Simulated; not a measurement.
# Nb_Li in LiNbF6 (R-3), charge +4

Aim: the structure, spin and electronic states of Nb_Li in LiNbF6 (R-3) with charge +4. The model is a cell of 64 host atoms with 1 Li taken out and 1 Nb put in.

Program: an electronic-structure code. Level of theory: plane-wave PAW DFT, PBEsol; relaxation and single points of a defect supercell at fixed charge in a uniform background. Results are calculated unless marked as measured.

## (1) The starting structure

The cell holds 64 atoms: 7 Li, 9 Nb and 48 F. Cell: a = 11.121 Å, b = 11.121 Å, c = 11.121 Å, α = 60.0°, β = 60.0°, γ = 60.0°. It derives from LiNbF6 (space group R-3). Nearest the centre at fractional (0.250, 0.250, 0.750): Nb9 at 0.00 Å, F11 at 2.03 Å, F15 at 2.03 Å, F12 at 2.03 Å, F13 at 2.03 Å, F14 at 2.03 Å, F16 at 2.03 Å, Nb58 at 3.93 Å. The cell carries charge +4.

Screening for the image-charge correction: ε∞ = 2.11, ε0 = 6.37, from a response run on this crystal (DFPT, PBEsol) at that run's own cell.

The cell's shortest repeat is 11.1 Å.

The total moment is held at 2 μB.

## (2) Geometry, PBEsol

Each atom starts 0.05 Å or so off its site in a random direction: a symmetric start keeps its symmetry, and would miss off-centre moves and Jahn–Teller distortions. Forces are taken at one point at (¼, ¼, ¼). The cell holds 4 electrons fewer than the neutral one, with a uniform background that keeps it neutral on the whole. The moment is locked at 2 μB to get this spin state; other moments, where tried, are runs of their own.

Input file qp4_M2.relax/input.yaml:

```yaml
crystal:
  lattice:
    - [5.55828316, 3.20907631, 9.08242326]
    - [-5.55828316, 3.20907631, 9.08242326]
    - [0.0, -6.41815253, 9.08242329]
  atoms:
    - { symbol: Li, position: [0.25, 0.25, 0.25] }
    - { symbol: Nb, position: [0.0, 0.0, 0.0] }
    - { symbol: F, position: [0.12096965, 0.38015616, 0.3779707] }
    - { symbol: F, position: [0.38015616, 0.3779707, 0.12096965] }
    - { symbol: F, position: [0.3779707, 0.12096965, 0.38015616] }
    - { symbol: F, position: [0.37903035, 0.11984384, 0.1220293] }
    - { symbol: F, position: [0.11984384, 0.1220293, 0.37903035] }
    - { symbol: F, position: [0.1220293, 0.37903035, 0.11984384] }
    - { symbol: Nb, position: [0.25, 0.25, 0.75] }
    - { symbol: Nb, position: [0.0, 0.0, 0.5] }
    - { symbol: F, position: [0.12096965, 0.38015616, 0.8779707] }
    - { symbol: F, position: [0.38015616, 0.3779707, 0.62096965] }
    - { symbol: F, position: [0.3779707, 0.12096965, 0.88015616] }
    - { symbol: F, position: [0.37903035, 0.11984384, 0.6220293] }
    - { symbol: F, position: [0.11984384, 0.1220293, 0.87903035] }
    - { symbol: F, position: [0.1220293, 0.37903035, 0.61984384] }
    - { symbol: Li, position: [0.25, 0.75, 0.25] }
    - { symbol: Nb, position: [0.0, 0.5, 0.0] }
    - { symbol: F, position: [0.12096965, 0.88015616, 0.3779707] }
    - { symbol: F, position: [0.38015616, 0.8779707, 0.12096965] }
    - { symbol: F, position: [0.3779707, 0.62096965, 0.38015616] }
    - { symbol: F, position: [0.37903035, 0.61984384, 0.1220293] }
    - { symbol: F, position: [0.11984384, 0.6220293, 0.37903035] }
    - { symbol: F, position: [0.1220293, 0.87903035, 0.11984384] }
    - { symbol: Li, position: [0.25, 0.75, 0.75] }
    - { symbol: Nb, position: [0.0, 0.5, 0.5] }
    - { symbol: F, position: [0.12096965, 0.88015616, 0.8779707] }
    - { symbol: F, position: [0.38015616, 0.8779707, 0.62096965] }
    - { symbol: F, position: [0.3779707, 0.62096965, 0.88015616] }
    - { symbol: F, position: [0.37903035, 0.61984384, 0.6220293] }
    - { symbol: F, position: [0.11984384, 0.6220293, 0.87903035] }
    - { symbol: F, position: [0.1220293, 0.87903035, 0.61984384] }
    - { symbol: Li, position: [0.75, 0.25, 0.25] }
    - { symbol: Nb, position: [0.5, 0.0, 0.0] }
    - { symbol: F, position: [0.62096965, 0.38015616, 0.3779707] }
    - { symbol: F, position: [0.88015616, 0.3779707, 0.12096965] }
    - { symbol: F, position: [0.8779707, 0.12096965, 0.38015616] }
    - { symbol: F, position: [0.87903035, 0.11984384, 0.1220293] }
    - { symbol: F, position: [0.61984384, 0.1220293, 0.37903035] }
    - { symbol: F, position: [0.6220293, 0.37903035, 0.11984384] }
    - { symbol: Li, position: [0.75, 0.25, 0.75] }
    - { symbol: Nb, position: [0.5, 0.0, 0.5] }
    - { symbol: F, position: [0.62096965, 0.38015616, 0.8779707] }
    - { symbol: F, position: [0.88015616, 0.3779707, 0.62096965] }
    - { symbol: F, position: [0.8779707, 0.12096965, 0.88015616] }
    - { symbol: F, position: [0.87903035, 0.11984384, 0.6220293] }
    - { symbol: F, position: [0.61984384, 0.1220293, 0.87903035] }
    - { symbol: F, position: [0.6220293, 0.37903035, 0.61984384] }
    - { symbol: Li, position: [0.75, 0.75, 0.25] }
    - { symbol: Nb, position: [0.5, 0.5, 0.0] }
    - { symbol: F, position: [0.62096965, 0.88015616, 0.3779707] }
    - { symbol: F, position: [0.88015616, 0.8779707, 0.12096965] }
    - { symbol: F, position: [0.8779707, 0.62096965, 0.38015616] }
    - { symbol: F, position: [0.87903035, 0.61984384, 0.1220293] }
    - { symbol: F, position: [0.61984384, 0.6220293, 0.37903035] }
    - { symbol: F, position: [0.6220293, 0.87903035, 0.11984384] }
    - { symbol: Li, position: [0.75, 0.75, 0.75] }
    - { symbol: Nb, position: [0.5, 0.5, 0.5] }
    - { symbol: F, position: [0.62096965, 0.88015616, 0.8779707] }
    - { symbol: F, position: [0.88015616, 0.8779707, 0.62096965] }
    - { symbol: F, position: [0.8779707, 0.62096965, 0.88015616] }
    - { symbol: F, position: [0.87903035, 0.61984384, 0.6220293] }
    - { symbol: F, position: [0.61984384, 0.6220293, 0.87903035] }
    - { symbol: F, position: [0.6220293, 0.87903035, 0.61984384] }
  host:
    repeats: [2, 2, 2]
    atoms:
      - { symbol: Li, position: [0.5, 0.5, 0.5] }
      - { symbol: Nb, position: [0.0, 0.0, 0.0] }
      # ... 6 more atoms of the perfect host
total_charge: 4
basis:
  ecutwfc: 420
  xc_grid: 2
hamiltonian:
  xc: pbesol
kpoints:
  mp_grid: { grid: [1, 1, 1], shift: [0.25, 0.25, 0.25] }
magnetization:
  spin_polarized: true
  initial_magnetization: 2
  spin_locking: { lock_magnetization: hard }
scf:
  occupations: { method: fixed }
  max_iter: 100
output:
  forces: true
  charged_corrections:
    epsilon: 2.11
    static_epsilon: 6.37
    defect_position: [0.25, 0.25, 0.75]
relax:
  f_tol: 0.02
  max_steps: 80
  random_displacement: { amplitude: 0.05, seed: 7020 }
checkpoint:
  write: "../qp4_M2.relax.run"
  compress: false
  write_wavefunctions: true
  write_every: 100000
```

Launch:

```
> dft run input.yaml --threads 4 --pin off --max-ram 7536MiB --backend cpu --events-out ev --progress --plain --runs-dir out
```

Numbers of over 12 decimals in the logs are rounded to 6 here.

What it wrote:

```text
[... repeated set-up lines and file paths are left out, and long positions are rounded to six places ...]
Engine: dft, aarch64-unknown-linux-gnu
Pseudopotentials: kind: paw
Pseudopotential: Li, paw, valence charge 3, recommended cutoff 420 eV (normal), Li.paw
Pseudopotential: Nb, paw, valence charge 13, recommended cutoff 420 eV (normal), Nb.paw
Pseudopotential: F, paw, valence charge 7, recommended cutoff 420 eV (normal), F.paw
Functional definition: PBEsol
  exchange = pbesol_x
  correlation = pbesol_c
Crystal: 64 atoms, lattice volume = 972.017 Å³
Basis set: ecut = 420 eV, 18907 PW (Γ), exchange–correlation on 150×150×150 points (8 copies of the dense FFT grid, shifted against one another)
Bands: 300, of which v1, the nominal top of the filled ones, is band 235 counted from 1 (234 counted from 0)
Symmetry: 1 space group operations
k-points: 1
Non-local potential: Li, projectors of the file, l = 0: 3, l = 1: 2, l = 2: 1
Non-local potential: Nb, projectors of the file, l = 0: 3, l = 1: 2, l = 2: 2, l = 3: 1
Non-local potential: F, projectors of the file, l = 0: 2, l = 1: 2, l = 2: 1
PAW form: soft (Blöchl's): semilocal exchange-correlation on the pseudo side does not see the compensation charge
PAW frozen core: Nb, regenerated for the run's functional, and the local potential with it (the file was generated under x = pbe(κ = 0.804, μ = 0.219515), c = pbe(β = 0.066725))
PAW frozen core: F, regenerated for the run's functional, and the local potential with it (the file was generated under x = pbe(κ = 0.804, μ = 0.219515), c = pbe(β = 0.066725))
PAW one-centre angular grid: Li, 110 points (default); XC on 64 Gauss nodes
PAW one-centre angular grid: Nb, 590 points (default); XC on 64 Gauss nodes
PAW one-centre angular grid: F, 110 points (default); XC on 64 Gauss nodes
Initial density: superposition of atomic densities (chi_scale 0.1, normalization cell, long waves kept (reshape's long-wave potential 0.56 eV rms))
Starting moments: Σ|m| = 2 μB on 64 of 64 sites
Initial wavefunctions: pseudopotential atomic-orbital guess
Functional: x = pbesol(κ = 0.804, μ = 0.123457), c = pbesol(β = 0.046)
SCF iter   1: F=—  HF=-80380.498378 eV  |F-HF|=—  |Δ(HF+E_count)|=         —  Δρ=2.98e-2 (↑2.98e-2 ↓2.88e-2)  dr2=3.46e1  dr2_m=4.73e-1  M=2.000 μB ∫|m|=2.119 μB  β_m=0.30  ethr=3.10e-3  ⟨swp⟩=5.0  Hψ=1846  notcnv=0  defer=124
preconditioner: auto → Resta (q_TF=auto, 2.417 Å⁻¹)  ε∞=3.8  [insulator: Δε(μ)=0.001 eV  Ē_g=13.897 eV  n_scr=258 (ndim 8)  ℏωp=23.3 eV  f_vac=0.206  ε∞_Penn≈3.8]
spin=Collinear: Resta preconditioning applied to the charge; magnetization (m = ρ↑ − ρ↓) channel mixes plain (no charge-response kernel on spin).
SCF iter   2: F=—  HF=-80375.188643 eV  |F-HF|=—  |Δ(HF+E_count)|=    5.31e0  Δρ=2.05e-2 (↑1.87e-2 ↓2.05e-2)  dr2=1.16e1  dr2_m=4.27e-1  M=2.000 μB ∫|m|=2.149 μB  β_m=0.45  ethr=3.10e-3  ⟨swp⟩=2.0  Hψ=640  notcnv=0  defer=121
SCF iter   3: F=—  HF=-80373.906223 eV  |F-HF|=—  |Δ(HF+E_count)|=    1.28e0  Δρ=2.07e-2 (↑1.03e-2 ↓2.07e-2)  dr2=7.00e0  dr2_m=6.06e-1  M=2.000 μB ∫|m|=2.206 μB  β_m=0.43  ethr=2.47e-3  ⟨swp⟩=2.0  Hψ=1017  notcnv=0  defer=121
SCF iter   4: F=—  HF=-80373.419928 eV  |F-HF|=—  |Δ(HF+E_count)|=   4.86e-1  Δρ=1.93e-2 (↑5.66e-3 ↓1.93e-2)  dr2=4.54e0  dr2_m=6.88e-1  M=2.000 μB ∫|m|=2.233 μB  β_m=0.41  ethr=1.49e-3  ⟨swp⟩=2.0  Hψ=869  notcnv=0  defer=125
SCF iter   5: F=—  HF=-80373.175606 eV  |F-HF|=—  |Δ(HF+E_count)|=   2.44e-1  Δρ=1.21e-2 (↑4.30e-3 ↓1.21e-2)  dr2=2.03e0  dr2_m=2.69e-1  M=2.000 μB ∫|m|=2.219 μB  β_m=0.41  ethr=9.65e-4  ⟨swp⟩=2.0  Hψ=834  notcnv=0  defer=125
SCF iter   6: F=—  HF=-80373.185841 eV  |F-HF|=—  |Δ(HF+E_count)|=   1.02e-2  Δρ=1.17e-2 (↑3.56e-3 ↓1.17e-2)  dr2=1.69e0  dr2_m=2.40e-1  M=2.000 μB ∫|m|=2.221 μB  β_m=0.36  ethr=4.31e-4  ⟨swp⟩=2.0  Hψ=809  notcnv=0  defer=124
SCF iter   7: F=—  HF=-80373.159788 eV  |F-HF|=—  |Δ(HF+E_count)|=   2.61e-2  Δρ=8.56e-3 (↑2.28e-3 ↓8.56e-3)  dr2=8.55e-1  dr2_m=1.55e-1  M=2.000 μB ∫|m|=2.229 μB  β_m=0.40  ethr=3.59e-4  ⟨swp⟩=2.0  Hψ=652  notcnv=0  defer=124
SCF iter   8: F=—  HF=-80373.180226 eV  |F-HF|=—  |Δ(HF+E_count)|=   2.04e-2  Δρ=1.26e-2 (↑2.01e-3 ↓1.26e-2)  dr2=1.51e0  dr2_m=3.29e-1  M=2.000 μB ∫|m|=2.229 μB  β_m=0.35  ethr=1.82e-4  ⟨swp⟩=2.0  Hψ=571  notcnv=0  defer=126
SCF iter   9: F=—  HF=-80373.157360 eV  |F-HF|=—  |Δ(HF+E_count)|=   2.29e-2  Δρ=3.98e-3 (↑1.77e-3 ↓3.98e-3)  dr2=2.46e-1  dr2_m=2.56e-2  M=2.000 μB ∫|m|=2.191 μB  β_m=0.32  ethr=1.82e-4  ⟨swp⟩=2.0  Hψ=660  notcnv=0  defer=121
SCF iter  10: F=—  HF=-80373.173780 eV  |F-HF|=—  |Δ(HF+E_count)|=   1.64e-2  Δρ=7.84e-3 (↑1.11e-3 ↓7.84e-3)  dr2=6.01e-1  dr2_m=1.38e-1  M=2.000 μB ∫|m|=2.236 μB  β_m=0.32  ethr=5.23e-5  ⟨swp⟩=2.0  Hψ=616  notcnv=0  defer=126  recentre
SCF iter  11: F=—  HF=-80373.196195 eV  |F-HF|=—  |Δ(HF+E_count)|=   2.24e-2  Δρ=6.77e-3 (↑1.08e-3 ↓6.77e-3)  dr2=4.27e-1  dr2_m=9.55e-2  M=2.000 μB ∫|m|=2.218 μB  β_m=0.28  ethr=5.23e-5  ⟨swp⟩=2.0  Hψ=580  notcnv=0  defer=126
SCF iter  12: F=—  HF=-80373.245556 eV  |F-HF|=—  |Δ(HF+E_count)|=   4.94e-2  Δρ=1.19e-2 (↑6.74e-4 ↓1.19e-2)  dr2=1.48e0  dr2_m=3.08e-1  M=2.000 μB ∫|m|=2.245 μB  β_m=0.20  ethr=5.23e-5  ⟨swp⟩=1.5  Hψ=558  notcnv=0  defer=126  recentre
SCF iter  13: F=—  HF=-80373.217325 eV  |F-HF|=—  |Δ(HF+E_count)|=   2.82e-2  Δρ=8.82e-3 (↑6.69e-4 ↓8.82e-3)  dr2=7.79e-1  dr2_m=1.71e-1  M=2.000 μB ∫|m|=2.233 μB  β_m=0.41  ethr=5.23e-5  ⟨swp⟩=1.5  Hψ=554  notcnv=0  defer=124
SCF iter  14: F=—  HF=-80373.207604 eV  |F-HF|=—  |Δ(HF+E_count)|=   9.72e-3  Δρ=5.99e-3 (↑5.69e-4 ↓5.99e-3)  dr2=2.94e-1  dr2_m=7.97e-2  M=2.000 μB ∫|m|=2.214 μB  β_m=0.51  ethr=5.23e-5  ⟨swp⟩=1.5  Hψ=480  notcnv=0  defer=122
SCF iter  15: F=—  HF=-80373.214643 eV  |F-HF|=—  |Δ(HF+E_count)|=   7.04e-3  Δρ=7.47e-3 (↑5.52e-4 ↓7.47e-3)  dr2=5.33e-1  dr2_m=1.21e-1  M=2.000 μB ∫|m|=2.217 μB  β_m=0.37  ethr=5.23e-5  ⟨swp⟩=1.5  Hψ=480  notcnv=0  defer=123
SCF iter  16: F=—  HF=-80373.216694 eV  |F-HF|=—  |Δ(HF+E_count)|=   2.05e-3  Δρ=6.84e-3 (↑4.13e-4 ↓6.84e-3)  dr2=4.37e-1  dr2_m=1.03e-1  M=2.000 μB ∫|m|=2.215 μB  β_m=0.32  ethr=5.23e-5  ⟨swp⟩=1.5  Hψ=480  notcnv=0  defer=123
SCF iter  17: F=—  HF=-80373.214220 eV  |F-HF|=—  |Δ(HF+E_count)|=   2.47e-3  Δρ=4.94e-3 (↑3.38e-4 ↓4.94e-3)  dr2=2.48e-1  dr2_m=5.37e-2  M=2.000 μB ∫|m|=2.200 μB  β_m=0.28  ethr=5.23e-5  ⟨swp⟩=1.5  Hψ=480  notcnv=0  defer=121
SCF iter  18: F=—  HF=-80373.214137 eV  |F-HF|=—  |Δ(HF+E_count)|=   8.32e-5  Δρ=6.17e-3 (↑2.15e-4 ↓6.17e-3)  dr2=3.45e-1  dr2_m=8.40e-2  M=2.000 μB ∫|m|=2.214 μB  β_m=0.27  ethr=5.23e-5  ⟨swp⟩=1.0  Hψ=479  notcnv=0  defer=121
[...]
relax step  10: F+E_penalty+E_count = -80376.33483885 eV  Δ(F+E_penalty+E_count) = -7.836e-3 eV  max|allowed force component| = 1.824e-1 eV/Å  Δτ_max = 0.0986 Å  (31 SCF iters, dr2 threshold 1.93e-6 eV, accepted)
relax step  11: F+E_penalty+E_count = -80376.30501032 eV  Δ(F+E_penalty+E_count) = +2.983e-2 eV  max|allowed force component| = 3.675e-1 eV/Å  Δτ_max = 0.1500 Å  (49 SCF iters, dr2 threshold 1.05e-5 eV, rejected (line search))
relax step  12: F+E_penalty+E_count = -80376.35342272 eV  Δ(F+E_penalty+E_count) = -1.858e-2 eV  max|allowed force component| = 9.116e-2 eV/Å  Δτ_max = 0.0598 Å  (51 SCF iters, accepted)
relax step  13: F+E_penalty+E_count = -80376.35710573 eV  Δ(F+E_penalty+E_count) = -3.683e-3 eV  max|allowed force component| = 7.933e-2 eV/Å  Δτ_max = 0.0495 Å  (55 SCF iters, dr2 threshold 2.08e-6 eV, accepted)
relax step  14: F+E_penalty+E_count = -80376.35961282 eV  Δ(F+E_penalty+E_count) = -2.507e-3 eV  max|allowed force component| = 2.297e-2 eV/Å  Δτ_max = 0.0231 Å  (27 SCF iters, dr2 threshold 1.57e-6 eV, accepted)
relax step  15: F+E_penalty+E_count = -80376.36262796 eV  Δ(F+E_penalty+E_count) = -3.015e-3 eV  max|allowed force component| = 2.336e-2 eV/Å  Δτ_max = 0.0438 Å  (45 SCF iters, accepted)
relax step  16: F+E_penalty+E_count = -80376.36436729 eV  Δ(F+E_penalty+E_count) = -1.739e-3 eV  max|allowed force component| = 2.915e-2 eV/Å  Δτ_max = 0.0460 Å  (31 SCF iters, accepted)
relax step  17: F+E_penalty+E_count = -80376.36489490 eV  Δ(F+E_penalty+E_count) = -5.276e-4 eV  max|allowed force component| = 1.298e-2 eV/Å  Δτ_max = 0.0207 Å  (18 SCF iters, dr2 threshold 8.50e-7 eV, accepted)
iter 1 solved again at ethr=3.46e-12 eV; its pass at ethr=3.10e-3 eV (dr2=1.62e-8 eV) is discarded
SCF iter   1: F=—  HF=-80376.364895 eV  |F-HF|=—  |Δ(HF+E_count)|=         —  Δρ=1.56e-6 (↑4.01e-7 ↓1.56e-6)  dr2=1.62e-8  dr2_m=5.01e-9  M=2.000 μB ∫|m|=2.219 μB  β_m=0.30  ethr=3.46e-12  ⟨swp⟩=2.0  Hψ=1855  notcnv=0  defer=118
SCF iter   2: F=—  HF=-80376.364895 eV  |F-HF|=—  |Δ(HF+E_count)|=   1.69e-8  Δρ=2.02e-5 (↑3.27e-7 ↓2.02e-5)  dr2=3.36e-6  dr2_m=9.03e-7  M=2.000 μB ∫|m|=2.219 μB  β_m=0.17  ethr=3.44e-12  ⟨swp⟩=2.0  Hψ=996  notcnv=0  recentre
SCF iter   3: F=—  HF=-80376.364895 eV  |F-HF|=—  |Δ(HF+E_count)|=   1.21e-8  Δρ=1.11e-5 (↑3.61e-7 ↓1.11e-5)  dr2=9.87e-7  dr2_m=2.72e-7  M=2.000 μB ∫|m|=2.219 μB  β_m=0.10  ethr=3.44e-12  ⟨swp⟩=2.0  Hψ=774  notcnv=0  defer=118
iter 4 did not close the SCF: its close was put off for a magnetic moment that had not settled (scf_convergence_deferred on its scf_iter line)
SCF iter   4: F=-80376.364895 eV  HF=-80376.364895 eV  |F-HF|=4.76e-9  |Δ(HF+E_count)|=   4.29e-9  Δρ=1.28e-6 (↑3.16e-7 ↓1.28e-6)  dr2=1.14e-8  dr2_m=3.78e-9  M=2.000 μB ∫|m|=2.219 μB  β_m=0.12  ethr=3.44e-12  ⟨swp⟩=1.0  Hψ=1090  notcnv=0
SCF iter   5: F=-80376.364895 eV  HF=-80376.364895 eV  |F-HF|=2.91e-11  |Δ(HF+E_count)|=   1.64e-9  Δρ=2.85e-7 (↑1.46e-7 ↓2.85e-7)  dr2=1.19e-9  dr2_m=1.52e-10  M=2.000 μB ∫|m|=2.219 μB  ethr=2.43e-12  ⟨swp⟩=1.0  Hψ=1095  notcnv=0
SCF 18 converged in 5 iterations: F = -80376.364895 eV  dr2 = 1.19e-9
relax step  18: F+E_penalty+E_count = -80376.36489491 eV  Δ(F+E_penalty+E_count) = -9.124e-9 eV  max|allowed force component| = 1.299e-2 eV/Å  Δτ_max = 0.0000 Å  (5 SCF iters, accepted)
NSCF: frozen V_eff on 1 k-points
the band table was solved once a step of the walk had ended and its energy, with any forces and stress, was formed, with the checks that follow a solve (2468 applications of the Hamiltonian). They found nothing against the state; [...]
SCF converged after 5 iterations
Magnetization: 2.0000 μB (236.0000 up, 234.0000 down)
Absolute magnetization: 2.2244 μB (∫|ρ↑−ρ↓|, with the PAW one-centre terms)
Spin contamination: 0.0026 ħ² per cell (⟨S²⟩ above its minimum at these occupations)
Per-site moments (μB) at R_I (Å): [(-0.000179334, 0.835239), (0.00969833, 0.766520), (0.018373, 0.778176), [... 61 left out ...]
Free energy (F): -80376.364895 eV
Harris-Foulkes:  -80376.364895 eV  (|F-HF|=2.91e-11)
Internal energy: -80376.364895 eV  (E = F + TS)
E sigma→0 (E₀):  -80376.364895 eV
Fermi energy:    1.401075 (↑ 3.399226, ↓ -0.600766) eV
--- Per-component energies (eV) ---
  E_band       = -5893.559861
  E_kinetic    = 13489.746287
  E_local      = -49718.215476  (includes V_loc(G=0)·N_el)
  E_nonlocal   = 4333.618387
  E_hartree    = 18488.431819
  E_xc         = -5358.350852
  E_vxc        = -6794.092606  (∫ρ·V_xc dr)
  E_paw        = -36561.385692  (= ΣΔE_a)
  E_vpaw       = -4181.578373  (= ΣTr[D̂ρ^β])
  E_aug_tail   = 0.097889  (compensation charges beyond the density's cutoff)
  E_ewald      = -25054.042884
  E_core_change = 3.735627  (= ΣΔE_core)
  E_smearing   = -0.000000  (= −TS)
  E_closure    = -0.000000  (closes the sum)
  E_deformation_potential = 39.959687  (in the stress; not in F)
  Σ components = -80376.364895   (vs F -80376.364895, Δ=0.00e0)
--- Forces (eV/Å), atoms counted from 1 ---
  atom   1  Li     0.00025669    -0.00116424     0.00064649
  atom   2  Nb     0.00398831     0.00987437     0.00209851
  [... 6 atoms left out ...]
  atom   9  Nb     0.00130002    -0.00248007    -0.00560051
  [... 1 atom left out ...]
  atom  11  F     -0.00552570    -0.00426706     0.00261172
  atom  12  F      0.00200922    -0.00362410    -0.00709590
  atom  13  F     -0.00028304     0.00003434    -0.00098223
  atom  14  F      0.00527046     0.00497347    -0.00206047
  atom  15  F     -0.00201085     0.00090956     0.00504531
  atom  16  F      0.00330680    -0.00073085     0.00206445
  [... 1 atom left out ...]
  atom  18  Nb     0.00490571     0.00310927    -0.00517208
  [... 15 atoms left out ...]
  atom  34  Nb    -0.00586406     0.00119998    -0.00223453
  [... 23 atoms left out ...]
  atom  58  Nb     0.00150295    -0.00184356    -0.00151245
  [... 6 atoms left out ...]
  max |Σ_I F_I| component: 1.47e-6 eV/Å
--- Charged-cell corrections in eV (Makov–Payne, q = +4.000 e, ε = 6.370) ---
  F (periodic)     = -80376.364895  (uncorrected; the corrections below are reported, never added to it)
  E_corr1          = +5.272914  (monopole, q²α_M/2εL)
  F Makov-Payne    = -80371.091981  (F + E_corr1; no measured alignment; for a localised charge, not one spread in a band: unchecked)
  no potential alignment in this run, which stands beside a crystal: run the host's input off dft write-host-input, and read the two finished runs by dft place-levels (neither reads a slab, a wire or a sheet, whose cell leaves a vacuum)
--- Band table (eV) ---
  k-point 0 ↑: bands = ["-54.4932", "-54.4924", "-54.4467", "-54.3555", [... 292 left out ...] "11.7961", "11.8390", "11.9992", "12.7118"]
  k-point 0 ↓: bands = ["-54.4936", "-54.4928", "-54.3418", "-54.3408", [... 292 left out ...] "11.8153", "11.8560", "12.0149", "12.7423"]
--- Relaxed structure (18 steps of the walk, 16 accepted, 0 SCFs on fresh bases) ---
  F+E_penalty+E_count = -80376.36489491 eV   max|allowed force component| = 1.299e-2 eV/Å
  atoms:
    - { symbol: Li, position: [0.250065, 0.250538, 0.249430] }
    - { symbol: Nb, position: [-0.005191, -0.010755, 0.007479] }
    [... 6 atoms left out ...]
    - { symbol: Nb, position: [0.250101, 0.250409, 0.749613] }
    [... 1 atom left out ...]
    - { symbol: F, position: [0.129920, 0.394456, 0.847790] }
    - { symbol: F, position: [0.396618, 0.356353, 0.621441] }
    - { symbol: F, position: [0.355932, 0.127777, 0.896156] }
    - { symbol: F, position: [0.370181, 0.106435, 0.651366] }
    - { symbol: F, position: [0.103568, 0.144468, 0.877843] }
    - { symbol: F, position: [0.144164, 0.373078, 0.603091] }
    [... 1 atom left out ...]
    - { symbol: Nb, position: [-0.010429, 0.505901, 0.014861] }
    [... 15 atoms left out ...]
    - { symbol: Nb, position: [0.510893, -0.008483, 0.005257] }
    [... 23 atoms left out ...]
    - { symbol: Nb, position: [0.505327, 0.511561, 0.491798] }
    [... 6 atoms left out ...]
```

Elapsed: 21 min, on 4 threads of Arm Neoverse V1, shared host; peak memory 3.2 GiB; 84 min of CPU time.

(Part 1 of 2 ends here.)

[Logs are printed without paths, hosts, clocks, repeated set-up lines and the standing remarks that a program may print on its own settings, such as how far it seeks lower states.]

[Hosts, paths, dates, database ids (printed as entryN), source tags and the programs' standing remarks are cut or masked in the printed files.]

[A defect's name tells the site on which it was built; relaxed atoms can leave that site.]

[For some hosts the program warned that the k-mesh of the response run may be too coarse for force constants and the static dielectric constant; such warnings are not shown here.]
